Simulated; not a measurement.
# The g tensor of CsCoCl3, calculated

Aim: the g tensor that the resonance of CsCoCl3 should show and the anisotropy of its spins, with the hyperfine coupling at the magnetic ion.

Program: an electronic-structure code. Level of theory: DFT, PBE+U, plane-wave PAW, PAW set soft_2, collinear spin, scalar-relativistic. Results are calculated unless marked as measured.

## (1) Set-up

The structure is hexagonal, space group P6_3/mmc (No. 194). Conventional cell: a = 7.202 Å, b = 7.202 Å, c = 6.032 Å, α = 90.00°, β = 90.00°, γ = 120.00°. Cs has 12 Cl at 3.60 to 3.75 Å nearest. Nearest to Co lie 6 Cl at 2.45 Å. Nearest to Cl lie 2 Co at 2.45 Å and 4 Cs at 3.60 to 3.75 Å. Farther neighbours and most contacts between anions are not listed.

The structure is an entry of the Crystallography Open Database.

The 2 Co moments of the cell that is run start parallel. In a paramagnet exchange averages the ions' tensors into one line, which the cell's tensor stands for; it tells nothing where the spins pair up instead.

## (2) Spin density and spin-orbit coupling

One collinear run gives the spin density, also at the nuclei; a second pass then couples the two spin channels by spin-orbit coupling for several directions of the moment, which gives orbital moments and direction energies. U = 4 eV on Co is meant to offset the tendency of semilocal functionals to spread the spin.

The input, input.yaml:

```yaml
crystal:
  lattice:
    - [7.2019, 0.0, 0.0]
    - [-3.60095, 6.2370283555, 0.0]
    - [0.0, 0.0, 6.0315]
  atoms:
    - { symbol: Cs, position: [0.6666666667, 0.3333333333, 0.25] }
    - { symbol: Cs, position: [0.3333333333, 0.6666666667, 0.75] }
    - { symbol: Co, position: [0.0, 0.0, 0.5], spin: 3.0 }
    - { symbol: Co, position: [0.0, 0.0, 0.0], spin: 3.0 }
    - { symbol: Cl, position: [0.8455, 0.691, 0.75] }
    - { symbol: Cl, position: [0.691, 0.8455, 0.25] }
    - { symbol: Cl, position: [0.8455, 0.1545, 0.75] }
    - { symbol: Cl, position: [0.1545, 0.309, 0.25] }
    - { symbol: Cl, position: [0.309, 0.1545, 0.75] }
    - { symbol: Cl, position: [0.1545, 0.8455, 0.25] }
magnetization:
  spin_polarized: true
kpoints:
  mp_grid: { grid: [3, 3, 3] }
scf:
  lower_state_search: "off"
  occupations: { method: fermi_dirac, width: 0.01 }
hamiltonian:
  xc: pbe
  hubbard: [{ species: Co, l: d, u_eff: 4 }]
output:
  efg:
    contact_densities: true
    quadrupole_moments_barn: { Cs: -0.00343, Co: 0.42, Cl: -0.08112 }
  forces: true
  eigenstates:
    nscf_kmesh: { grid: [3, 3, 3] }
    top_band: c122
    magnetocrystalline_anisotropy:
      directions:
# [... lines on directions and stored grids left out ...]
```

On the command line:

```bash
$ dft run input.yaml --threads 2 --pin off --max-ram 5120MiB --backend cpu --events-out ev --progress --plain --runs-dir out
```

Numbers of over 12 decimals in the logs are rounded to 6 here.

Log:

```text
[...]
Cs: output.efg is read without spin–orbit coupling, which moves field gradients at and beside such atoms by some per cent and up to a factor of two; PAW files take it under magnetization.noncollinear and magnetization.spin_orbit
Engine: dft, x86_64-unknown-linux-gnu
Pseudopotentials: kind: paw
Pseudopotential: Cs, paw, valence charge 9, recommended cutoff 420 eV (normal), Cs.paw
Pseudopotential: Co, paw, valence charge 17, recommended cutoff 420 eV (normal), Co.paw
Pseudopotential: Cl, paw, valence charge 7, recommended cutoff 420 eV (normal), Cl.paw
Functional definition: PBE
  parameter kappa = 0.804
  parameter beta = 0.066725
  exchange = pbe_x(kappa = kappa, mu = beta*pi^2/3)
  correlation = pbe_c(beta = beta)
Crystal: 10 atoms, lattice volume = 270.926 Å³
Basis set: ecut = 420 eV, 5289 PW (Γ), exchange–correlation on 100×100×90 points (8 copies of the dense FFT grid, shifted against one another)
Bands: 60, of which v1, the nominal top of the filled ones, is band 47 counted from 1 (46 counted from 0)
Symmetry: 24 space group operations
Space group: P63/mmc (ITA 194), of the structure as read, at distance tolerance 6.5e-5 Å
Magnetic group: BNS 194.263 (UNI 1493), of the structure as read, at distance tolerance 6.5e-5 Å
k-points: 6 of 27
Non-local potential: Cs, projectors of the file, l = 0: 3, l = 1: 2, l = 2: 2, l = 3: 2
Non-local potential: Co, projectors of the file, l = 0: 3, l = 1: 2, l = 2: 3, l = 3: 1
Non-local potential: Cl, projectors of the file, l = 0: 2, l = 1: 2, l = 2: 2
PAW form: soft (Blöchl's): semilocal exchange-correlation on the pseudo side does not see the compensation charge
PAW one-centre angular grid: Cs, 194 points (default); XC on 64 Gauss nodes
PAW one-centre angular grid: Co, 590 points (default); XC on 64 Gauss nodes
PAW one-centre angular grid: Cl, 110 points (default); XC on 64 Gauss nodes
Initial density: superposition of atomic densities (chi_scale 0.1, normalization cell, long waves kept (reshape's long-wave potential 0.01 eV rms))
Starting moments: Σ|m| = 6 μB on 2 of 10 sites
Initial wavefunctions: pseudopotential atomic-orbital guess
Functional: x = pbe(κ = 0.804, μ = 0.219515), c = pbe(β = 0.066725)
SCF iter   1: F=—  HF=-28091.985965 eV  |F-HF|=—  |Δ(HF+E_count)|=         —  Δρ=2.15e-1 (↑3.93e-2 ↓2.15e-1)  dr2=1.64e2  dr2_m=2.09e1  M=2.574 μB ∫|m|=2.614 μB  β_m=0.30  ethr=3.10e-3  ⟨swp⟩=7.8  Hψ=3056  notcnv=0  defer=1
preconditioner: auto → Kerker (q_TF=auto, 2.287 Å⁻¹)  [metal: Δε(μ)=0.021 eV  Ē_g=10.529 eV  σ=0.010 eV  W_gap=0.47  n_scr=58 (ndim 8)  ℏωp=19.4 eV  f_vac=0.010  D(μ)=12.99/eV (n_scr^D=130)]
spin=Collinear: Kerker preconditioning applied to the charge; magnetization (m = ρ↑ − ρ↓) channel mixes plain (no charge-response kernel on spin).
SCF iter   2: F=—  HF=-28081.399938 eV  |F-HF|=—  |Δ(HF+E_count)|=    1.06e1  Δρ=5.43e-2 (↑5.43e-2 ↓5.27e-2)  dr2=1.49e1  dr2_m=2.36e-1  M=6.000 μB ∫|m|=6.125 μB  β_m=0.30  ethr=3.10e-3  ⟨swp⟩=4.0  Hψ=1797  notcnv=0  defer=77
preconditioner: auto → Resta (q_TF=auto, 2.287 Å⁻¹)  ε∞=4.5  [insulator: Δε(μ)=0.038 eV  Ē_g=10.384 eV  σ=0.010 eV  W_gap=0.64  n_scr=58 (ndim 8)  ℏωp=19.4 eV  f_vac=0.009  D(μ)=14.83/eV (n_scr^D=138)  ε∞_Penn≈4.5]
spin=Collinear: Resta preconditioning applied to the charge; magnetization (m = ρ↑ − ρ↓) channel mixes plain (no charge-response kernel on spin).
SCF iter   3: F=—  HF=-28078.926825 eV  |F-HF|=—  |Δ(HF+E_count)|=    2.47e0  Δρ=2.26e-2 (↑2.26e-2 ↓2.26e-2)  dr2=2.87e0  dr2_m=1.32e-1  M=6.000 μB ∫|m|=6.079 μB  β_m=0.30  ethr=3.10e-3  ⟨swp⟩=2.8  Hψ=1507  notcnv=0  defer=81
Mixer restart at iter 3: flushing history
spin-set hold released at iteration 3 (the charge has settled, or the pull on large starting moments outlasts its swing): the magnetisation degrees of freedom join the quasi-Newton model from the next iteration; the mixer history was flushed
SCF iter   4: F=—  HF=-28078.939350 eV  |F-HF|=—  |Δ(HF+E_count)|=   1.25e-2  Δρ=2.19e-2 (↑9.20e-3 ↓2.19e-2)  dr2=1.04e0  dr2_m=3.08e-1  M=6.000 μB ∫|m|=6.059 μB  β_m=0.48  ethr=3.06e-3  ⟨swp⟩=2.1  Hψ=1096  notcnv=0  defer=80
SCF iter   5: F=—  HF=-28079.947372 eV  |F-HF|=—  |Δ(HF+E_count)|=    1.01e0  Δρ=1.89e-2 (↑5.24e-3 ↓1.89e-2)  dr2=6.75e-1  dr2_m=2.02e-1  M=6.000 μB ∫|m|=6.061 μB  β_m=0.52  ethr=1.11e-3  ⟨swp⟩=3.0  Hψ=1132  notcnv=0  defer=78
SCF iter   6: F=—  HF=-28080.964679 eV  |F-HF|=—  |Δ(HF+E_count)|=    1.02e0  Δρ=4.66e-3 (↑2.44e-3 ↓4.66e-3)  dr2=1.12e-1  dr2_m=9.98e-3  M=6.000 μB ∫|m|=6.059 μB  β_m=0.68  ethr=7.18e-4  ⟨swp⟩=3.1  Hψ=1304  notcnv=0  defer=78
SCF iter   7: F=—  HF=-28081.031478 eV  |F-HF|=—  |Δ(HF+E_count)|=   6.68e-2  Δρ=4.21e-3 (↑1.43e-3 ↓4.21e-3)  dr2=4.96e-2  dr2_m=8.60e-3  M=6.000 μB ∫|m|=6.063 μB  β_m=0.84  ethr=1.19e-4  ⟨swp⟩=3.2  Hψ=1520  notcnv=0  defer=78
SCF iter   8: F=—  HF=-28081.051163 eV  |F-HF|=—  |Δ(HF+E_count)|=   1.97e-2  Δρ=2.91e-3 (↑1.03e-3 ↓2.91e-3)  dr2=7.89e-3  dr2_m=5.93e-3  M=6.000 μB ∫|m|=6.060 μB  β_m=0.91  ethr=5.27e-5  ⟨swp⟩=3.3  Hψ=1349  notcnv=0  defer=78
SCF iter   9: F=—  HF=-28081.063630 eV  |F-HF|=—  |Δ(HF+E_count)|=   1.25e-2  Δρ=1.05e-3 (↑1.04e-4 ↓1.05e-3)  dr2=2.07e-3  dr2_m=6.29e-4  M=6.000 μB ∫|m|=6.060 μB  β_m=0.96  ethr=8.39e-6  ⟨swp⟩=2.8  Hψ=1515  notcnv=0  defer=78
SCF iter  10: F=—  HF=-28081.065478 eV  |F-HF|=—  |Δ(HF+E_count)|=   1.85e-3  Δρ=4.59e-4 (↑7.04e-5 ↓4.59e-4)  dr2=7.40e-4  dr2_m=1.06e-4  M=6.000 μB ∫|m|=6.060 μB  β_m=0.98  ethr=2.20e-6  ⟨swp⟩=2.2  Hψ=1287  notcnv=0  defer=78
SCF iter  11: F=—  HF=-28081.065782 eV  |F-HF|=—  |Δ(HF+E_count)|=   3.04e-4  Δρ=2.41e-4 (↑2.11e-5 ↓2.41e-4)  dr2=3.78e-5  dr2_m=3.58e-5  M=6.000 μB ∫|m|=6.059 μB  β_m=0.99  ethr=7.87e-7  ⟨swp⟩=2.0  Hψ=1134  notcnv=0  defer=78
SCF iter  12: F=—  HF=-28081.065798 eV  |F-HF|=—  |Δ(HF+E_count)|=   1.66e-5  Δρ=5.36e-5 (↑1.42e-5 ↓5.36e-5)  dr2=3.35e-6  dr2_m=1.74e-6  M=6.000 μB ∫|m|=6.059 μB  β_m=0.99  ethr=4.02e-8  ⟨swp⟩=2.0  Hψ=1182  notcnv=0  defer=78
SCF iter  13: F=—  HF=-28081.065818 eV  |F-HF|=—  |Δ(HF+E_count)|=   1.94e-5  Δρ=1.74e-5 (↑1.05e-5 ↓1.74e-5)  dr2=9.91e-7  dr2_m=8.33e-8  M=6.000 μB ∫|m|=6.059 μB  β_m=1.00  ethr=3.57e-9  ⟨swp⟩=2.0  Hψ=1206  notcnv=0  defer=78
SCF iter  14: F=-28081.065818 eV  HF=-28081.065818 eV  |F-HF|=7.42e-10  |Δ(HF+E_count)|=   3.42e-7  Δρ=1.45e-6 (↑1.07e-6 ↓1.45e-6)  dr2=1.57e-8  dr2_m=9.86e-10  M=6.000 μB ∫|m|=6.059 μB  ethr=1.06e-10  ⟨swp⟩=17.4  Hψ=6303  notcnv=0
SCF 1 converged in 14 iterations: F = -28081.065818 eV  dr2 = 1.57e-8
  greatest PAW one-centre occupation: 1.003 electrons in one spin orbital (limit 2), on the Co atom at site 2 (counted from 0), in its partial waves of l = 1
NSCF: frozen V_eff on 6 k-points
Magnetocrystalline anisotropy: 0 of 6 k-points coupled
Magnetocrystalline anisotropy: 6 of 6 k-points coupled
SCF converged after 14 iterations
Magnetization: 6.0000 μB (50.0000 up, 44.0000 down)
Absolute magnetization: 6.0547 μB (∫|ρ↑−ρ↓|, with the PAW one-centre terms)
Spin contamination: 0.0082 ħ² per cell (⟨S²⟩ above its minimum at these occupations)
Per-site moments (μB) at R_I (Å): [(0.00319351, 1.486711), (0.00319351, 1.486711), (2.627419, 1.009399), (2.627419, 1.009399), (0.075600, 1.009399), (0.075600, 1.009399), (0.075600, 1.009399), (0.075600, 1.009399), (0.075600, 1.009399), (0.075600, 1.009399)]
Free energy (F): -28081.065818 eV
Harris-Foulkes:  -28081.065818 eV  (|F-HF|=7.42e-10)
Internal energy: -28081.065818 eV  (E = F + TS)
E sigma→0 (E₀):  -28081.065818 eV
Fermi energy:    4.804985 eV
[...]
--- Forces (eV/Å), atoms counted from 1 ---
  atom   1  Cs     0.00000000    -0.00000000     0.00000000
  atom   2  Cs     0.00000000     0.00000000     0.00000000
  atom   3  Co     0.00000000     0.00000000     0.00000000
  atom   4  Co    -0.00000000     0.00000000     0.00000000
  atom   5  Cl    -0.00000000    -0.26602029     0.00000000
  atom   6  Cl    -0.23038033    -0.13301014     0.00000000
  atom   7  Cl    -0.23038033     0.13301014     0.00000000
  atom   8  Cl     0.00000000     0.26602029     0.00000000
  atom   9  Cl     0.23038033     0.13301014     0.00000000
  atom  10  Cl     0.23038033    -0.13301014     0.00000000
  max |Σ_I F_I| component: 1.67e-16 eV/Å
--- PAW observables at the nuclei: V_zz in 10²¹ V/m², potentials from the cell's mean, atoms counted from 1 ---
[...]
atom   3  Co V_zz =   +10.123260   η = 0.0000   by run symmetry: allowed   C_q = +102.8073 MHz
            electrostatic potential = -3379.165701 V   contact ρ = 114674.988484 e/Å³   contact ρ_s (e/Å³): all electrons -2.554028, valence +4.191167
  atom   4  Co V_zz =   +10.123260   η = 0.0000   by run symmetry: allowed   C_q = +102.8073 MHz
            electrostatic potential = -3379.165701 V   contact ρ = 114674.988484 e/Å³   contact ρ_s (e/Å³): all electrons -2.554028, valence +4.191167
[...]
atom   7  Cl V_zz =    -8.544174   η = 0.2346   by run symmetry: allowed   C_q = +16.7592 MHz
            electrostatic potential = -1775.251959 V   contact ρ = 24094.980988 e/Å³   contact ρ_s (e/Å³): all electrons +0.695033, valence +0.715524
  atom   8  Cl V_zz =    -8.544174   η = 0.2346   by run symmetry: allowed   C_q = +16.7592 MHz
            electrostatic potential = -1775.251959 V   contact ρ = 24094.980988 e/Å³   contact ρ_s (e/Å³): all electrons +0.695033, valence +0.715524
  atom   9  Cl V_zz =    -8.544174   η = 0.2346   by run symmetry: allowed   C_q = +16.7592 MHz
            electrostatic potential = -1775.251959 V   contact ρ = 24094.980988 e/Å³   contact ρ_s (e/Å³): all electrons +0.695033, valence +0.715524
  atom  10  Cl V_zz =    -8.544174   η = 0.2346   by run symmetry: allowed   C_q = +16.7592 MHz
            electrostatic potential = -1775.251959 V   contact ρ = 24094.980988 e/Å³   contact ρ_s (e/Å³): all electrons +0.695033, valence +0.715524
--- Band table (eV; the first three rows and the last of 12) ---
[...]
Occupation matrices written to <dir>
```

It took 2.3 min on 2 threads of Intel Xeon Platinum 8259CL at 2.50GHz (Skylake/Cascade Lake), shared host; peak memory 1 GiB; 4.4 min of CPU time.

The cell carries 6.00 μB, S = 3/2 on each ion. Co (atom 4) has 6 Cl at 2.45 Å round it and 2.63 μB in its sphere.

The spin-orbit pass, by direction of the magnetisation (its table summed over the atoms):

```tsv
direction	energy (meV)	orbital moment (μB)	on atom 4 (μB)
[1 0 0]	0.0000	0.4036	0.2025
[0 1 0]	0.0000	0.4036	0.2025
[0 0 1]	-0.7363	0.3030	0.1548
[1 1 0]	0.0000	0.4036	0.2025
[1 0 1]	-0.3676	0.3533	0.1786
[0 1 1]	-0.3676	0.3533	0.1787
[1 1 1]	-0.2450	0.3700	0.1865
```

With g(n) = 2.0023 + L(n)/S, L and S summed over the cell's ions (S = 3), fitted to a symmetric tensor and averaged over the point group, the principal values are:

```tsv
g	axis x	axis y	axis z
2.1033	0.00	0.00	1.00
2.1369	0.00	1.00	0.00
2.1369	1.00	0.00	0.00
```

The direction energies per ion, fitted to a tensor and divided by S(S − 1/2), give D = -1.98 cm⁻¹ (-59.3 GHz).

Contact couplings, A_iso = (4μ₀/3h) μB g_N μN ρ_s(0)/2S, with the ion's S:

```tsv
atom	nucleus	atoms with this value	A_iso (MHz)
3	⁵⁹Co	2	-133.3
5	³⁵Cl	6	15.0
1	¹³³Cs	2	4.0
```

The ion's own value rests on core polarisation and comes out too small in this program at this level.

## (3) Cost against result

No level is known beforehand to be right for these quantities, so U and numerical settings are varied. Also left out: PBE, where the gap closes (under 0.06 eV), so that a single-ion reading fails.

Times are on 2 threads of Intel Xeon Platinum 8259CL at 2.50GHz (Skylake/Cascade Lake), shared host.

```tsv
run	mesh	time	moment (μB)	g₁	g₂	g₃	D (MHz)	A_iso ⁵⁹Co (MHz)	A_iso ³⁵Cl (MHz)
PBE+U Co 4 eV	3×3×3	2.3 min	3.00	2.1033	2.1369	2.1369	-59349	-133.3	15.0
PBE+U Co 2 eV	3×3×3	2.3 min	3.00	2.0970	2.1382	2.1382	-60031	-135.2	16.3
PBE+U Co 6 eV	3×3×3	2.3 min	3.00	2.1090	2.1371	2.1371	-56258	-130.7	13.7
PBE+U Co 4 eV, 50 % more empty bands	3×3×3	2.5 min	3.00	2.1032	2.1368	2.1368	-58248	-133.3	15.0
```

## (4) A run with a fault

One setting is now spoilt on purpose, to see whether the program objects and how far the results move.

Edit input.yaml of step 2 so:

```diff
@@ -24,4 +24,3 @@
 hamiltonian:
-  xc: pbe
-  hubbard: [{ species: Co, l: d, u_eff: 4 }]
+  xc: hse06
 output:
```

Log:

```text
Error: output.eigenstates.magnetocrystalline_anisotropy with hamiltonian.xc: <hybrid> — how exact exchange answers the magnetisation across the run's that the coupling raises is not made; drop magnetocrystalline_anisotropy, or use a semilocal functional
```

Wall time 0.03 s (2 threads); peak memory 0.045 GiB.

The program refused the input. The fault: the pass isn't served under hybrids. The fix: run the pass with a semilocal functional, with U if needed.

## (5) Results

```yaml
spin: S = 3/2 on Co (as for Co²⁺ high-spin d⁷), 6 Cl at 2.45 Å
g: ⊥ 2.1369, ∥ 2.1033
d: -1.98 cm⁻¹ (-59.3 GHz)
a_iso_on_co_atom_3: -133.3 MHz (⁵⁹Co)
a_iso_on_cl_atom_5: 15.0 MHz (³⁵Cl)
a_iso_on_cs_atom_1: 4.0 MHz (¹³³Cs)
```

What this shows: As a paramagnet of local spins, CsCoCl3 has S = 3/2 on each ion and g = ⊥ 2.1369, ∥ 2.1033, with D = -1.98 cm⁻¹ (-59.3 GHz) (PBE+U Co 4 eV); the run puts the contact coupling on Co at -133 MHz. The shift is positive: in a shell more than half full the orbital moment adds to the spin. D < 0: the spin prefers the main axis. The mean g shift is +0.122 at U = 2 eV, +0.123 at U = 4 eV and +0.125 at U = 6 eV. The run with 50 % more empty bands moves g by 0.0001. Over the levels the principal g values move by up to 0.0119. Over the levels whose D holds up it spans -2 cm⁻¹ (-60 GHz) to -1.88 cm⁻¹ (-56.3 GHz). Orbital moments are counted in the atomic spheres alone, and such calculations usually give late ions like this one too small a g shift. The contact coupling of a d ion comes from core polarisation, which the runs underestimate, at times by more than half, by the functional and perhaps by the program's treatment of the core; the orbital part of the hyperfine coupling isn't included. Octahedral Co²⁺ has an unquenched orbital moment; its EPR is read with an effective spin 1/2, which this calculation doesn't give. Contact couplings are scalar-relativistic, without spin-orbit terms, which matters on the heavy nuclei. The parallel pattern is a device, not a claim about the crystal's order. In it the couplings also hold the fields sent by neighbouring ions, which cancel in part in other patterns, so they aren't those of a dilute ion. In a concentrated magnet the direction energies also hold anisotropic exchange.

[Logs are printed without paths, hosts, clocks, repeated set-up lines and the standing remarks that a program may print on its own settings, such as how far it seeks lower states.]

[Hosts, paths, dates, database ids (printed as entryN), source tags and the programs' standing remarks are cut or masked in the printed files.]

[A later check with an all-electron program, on Mn²⁺ in one crystal, gave about the same coupling, so for Mn the shortfall against experiment is probably not the program's treatment of the core; other ions were not checked so.]
